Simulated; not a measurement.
# ZnSe (Stilleite, F-43m): stress along the axis against strain, fitted and tested on a withheld row

System: ZnSe (Stilleite, F-43m), 1 Zn and 1 Se in the cell. From the study “ZnSe (Stilleite, F-43m): modes against uniaxial strain along [110]”.

Method: DFT PBE, scalar-relativistic, plane waves, PAW; PAW set soft_1. Settings shared by all rows: cutoff 420 eV. Only the zone centre was solved, so an instability at another wavevector cannot show here.

Stress is positive in compression; energies are extrapolated to zero smearing, and E0 is that at rest; the edges not held and the atoms are relaxed in each cell.

Computed values, one withheld:

```
strain (%)  stress along the axis (GPa)
        -4                            ?
        -3                        2.354
        -2                        1.542
        -1                        0.758
         0                        0.007
         1                       -0.722
         2                       -1.418
         3                       -2.084
         4                       -2.719
```

Fit the rows given and predict the stress along the axis at strain = -4 %.

**Law.** Hooke's law makes the stress proportional to the strain at first, and higher-order elasticity bends the line, so a cubic is fitted; stress is positive in compression. In symbols, σ = c0 + c1 x + c2 x² + c3 x³, x in %, with stress along the axis in GPa.

**Fit.** Least squares on 8 rows gives c0 = 0.0045152, c1 = -0.74042, c2 = 0.014487 and c3 = 9.5960e-5.

```
strain (%)  computed      fit  computed − fit
        -3     2.354   2.3536          0.0004
        -2     1.542   1.5425         -0.0005
        -1     0.758   0.7593         -0.0013
         0     0.007   0.0045          0.0025
         1    -0.722  -0.7213         -0.0007
         2    -1.418  -1.4176         -0.0004
         3    -2.084  -2.0838         -0.0002
         4    -2.719  -2.7192          0.0002
```

The slope at zero strain gives a Young’s modulus of −100 c1 = 74 GPa along [110].

**Prediction.** At strain = -4 % the law predicts 3.1918 GPa. The computed value is 3.197 GPa, 0.0052 above the prediction (0.2 % of it). The row lies beyond the fitted rows, so this is an extrapolation. The miss is 4.8 times the rms residual of the fit, 0.0011.

Wall times in the study that this comes from, which may hold more runs than are used here (PBE, ZnSe, 2 atoms, cutoff 420 eV), all on 4 threads of Arm Neoverse V2, shared host:

| run | k-mesh | runs | wall time |
| --- | --- | --- | --- |
| cell relaxation | 8×8×8 | 1 | 2.7 s |
| cell relaxation | 12×12×12 | 9 | 3.3 to 27 s each |
| DFPT phonons | 12×12×12 | 9 | 44 to 47 s each |

[Logs are printed without paths, hosts, clocks, repeated set-up lines and the standing remarks that a program may print on its own settings, such as how far it seeks lower states.]

[Hosts, paths, dates, database ids (printed as entryN), source tags and the programs' standing remarks are cut or masked in the printed files.]
